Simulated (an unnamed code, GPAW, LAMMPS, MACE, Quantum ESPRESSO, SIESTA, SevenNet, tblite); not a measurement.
# Liquid 67SiO2-18Na2O-15SrO (mol %) at 2550 K (111 atoms): other programs against plane waves

Aim: forces, pressure of liquid 67SiO2-18Na2O-15SrO (mol %) at 2550 K (111 atoms) at one geometry, from other programs and methods, against plane-wave PBE.

Results are calculated, not measured.

**1. The structure**

The cell holds 111 atoms (26 Si, 14 Na, 6 Sr and 65 O), with edges of 12.69, 12.69 and 12.69 Å. Recipe: 111 atoms (26 Si, 14 Na, 6 Sr, 65 O) placed at random at 2.73 g/cm³, melted at 4000 K for 10 ps at fixed volume with the Morse and Coulomb pair potential with partial charges (Pedone, Malavasi, Menziani, Cormack and Segre, J. Phys. Chem. B 110, 11780 (2006)). Snapshot at the end of a hold of 10 ps at 2550 K and zero pressure. The density is 2.13 g/cm³.

**2. The reference input**

Quantum ESPRESSO 7.5: Kohn-Sham DFT, PBE, SSSP efficiency 1.3.0 pseudopotentials, plane waves. Its input, pw.in:

```
&control
  calculation = 'scf'
  pseudo_dir = './pseudo'
  outdir = './tmp'
  disk_io = 'none'
  tprnfor = .true.
  tstress = .true.
/
&system
  ibrav = 0
  nat = 111
  ntyp = 4
  ecutwfc = 60
  ecutrho = 480
  nosym = .true.
  occupations = 'smearing'
  smearing = 'fd'
  degauss = 0.003675
/
&electrons
  conv_thr = 5.5e-07
  electron_maxstep = 100
  mixing_beta = 0.4
  mixing_mode = 'plain'
  diagonalization = 'david'
/
ATOMIC_SPECIES
Si 28.085 Si.upf
Na 22.990 Na.upf
Sr 87.620 Sr.upf
O 15.999 O.upf
CELL_PARAMETERS angstrom
12.68591 0.00000 0.00000
0.00000 12.68591 0.00000
0.00000 0.00000 12.68591
ATOMIC_POSITIONS crystal
Si 0.51768 0.70499 0.67819
Si 0.39164 0.86385 0.60031
Si 0.46167 0.53759 0.47377
Si 0.81101 0.22696 0.52237
[... 105 atom lines left out ...]
O 0.07660 0.89987 0.30742
O 0.53701 0.16104 0.22284
K_POINTS gamma
```

```console
$ OMP_NUM_THREADS=1 pw.x -in pw.in > output.txt
```

Wall time 34 min (1 thread of Arm Neoverse V2, shared host); peak memory 6.7 GiB.

It converged with an r.m.s. force component of 2.7 eV/Å and a pressure of 1.9 GPa.

**3. The other programs**

- GPAW 26.7.0: PAW with atomic orbitals (LCAO), plane waves or a real-space grid of spacing h.
- MACE: machine-learned potential, published weights.
- SIESTA 5.4.2: numerical atomic orbitals, whose automatically made sets are far from complete, with PseudoDojo norm-conserving potentials that we converted to its format (checked against plane waves on the same files for H, C, O, Si, Ge and Ca alone); labels give functional, basis size, energy shift and mesh cutoff.
- SevenNet: machine-learned potential, published weights.
- tblite 0.8.0: extended tight binding, driven from Python.

All use the same cell and atoms, and the electronic-structure runs the same k-mesh.

**4. Side by side**

Differences are against the reference: forces as r.m.s. over components, share as that over the reference's r.m.s. force, slope as the fitted ratio of a run's forces to the reference's.

```tsv
run	Δ force, r.m.s. (meV/Å)	share (%)	slope	Δ pressure (GPa)	cores	CPU time	memory (GiB)
reference	-	-	-	-	1	34 min	6.7
GPAW PBE, LCAO dzp, h 0.18 Å	403	14.9	1.095	-	2	-	-
MACE MP-0b2 small potential	178	6.60	0.971	-0.0787	1	-	-
SIESTA PBE, SZ, shift 0.02 Ry, mesh 500 Ry (coarse)	1179	43.7	1.286	6.88	1	-	-
SevenNet 0 potential	195	7.24	0.973	-0.261	1	-	-
SevenNet l3i5 potential	137	5.09	0.984	-0.0764	1	-	-
tblite GFN1-xTB	632	23.4	0.942	-4.72	1	-	-
```

Rows marked coarse were listed beforehand as settings not expected to be converged; some can still land near the reference.

Runs without a result: GPAW PBE, LCAO sz(dzp), h 0.18 Å (cut off at its time limit); GPAW PBE, LCAO szp(dzp), h 0.18 Å (cut off at its time limit).

CPU time is summed over cores on shared hosts, so it is rough.

**5. Findings**

Forces lie from 5.1 % (SevenNet l3i5 potential) to 44 % (SIESTA PBE, SZ, shift 0.02 Ry, mesh 500 Ry, coarse) of the reference's r.m.s. force of 2.7 eV/Å away from it. The PBE run in local orbitals, coarse settings apart, differs by 15 % (GPAW PBE, LCAO dzp, h 0.18 Å); basis, grid and potentials can all enter. Tight binding differs by 23 % (tblite GFN1-xTB); it is another model, with fitted parameters of its own, and the xTB methods hold dispersion. Machine-learned potentials differ by 5.1 % (SevenNet l3i5 potential) to 7.2 % (SevenNet 0 potential); they were trained on other programs' data.

Runs with settings chosen to be coarse differ by 44 % (SIESTA PBE, SZ, shift 0.02 Ry, mesh 500 Ry), their programs' other errors included. SIESTA PBE, SZ, shift 0.02 Ry, mesh 500 Ry stiffens the forces by a factor of 1.29 while following their directions (correlation 0.969).

Caveats: Periodic xTB results under one method name differ between programs and library versions. The potentials hold different valence shells: 680 electrons in the reference, 652 in GPAW; this bears on differences. The reference's pressure holds the uncorrected Pulay stress of its 60 Ry basis, so small pressure differences may be the reference's own error. The frame stands for 2550 K, but pressures are static and levels are smeared at 580 K, under the temperature of the frame, which matters where levels are partly filled. Machine-learned potentials mimic data converged in k, so the reference's own k-point error enters their differences. The network of bonds at the start is that of the classical potential that made the cell, and needn't be the one that DFT or experiment would give. The electronic-structure runs sample only Γ, in a cell whose shortest periodic width is 13 Å. Where levels are smeared, the DFT runs use Fermi–Dirac occupations at 580 K (0.05 eV), and energies are free energies. The reference's cutoffs and mesh weren't converged further here.

[Logs are printed without paths, hosts, clocks, repeated set-up lines and the standing remarks that a program may print on its own settings, such as how far it seeks lower states.]

[Hosts, paths, dates, database ids (printed as entryN), source tags and the programs' standing remarks are cut or masked in the printed files.]

[Cells were taken only where this reference lay near another plane-wave run.]
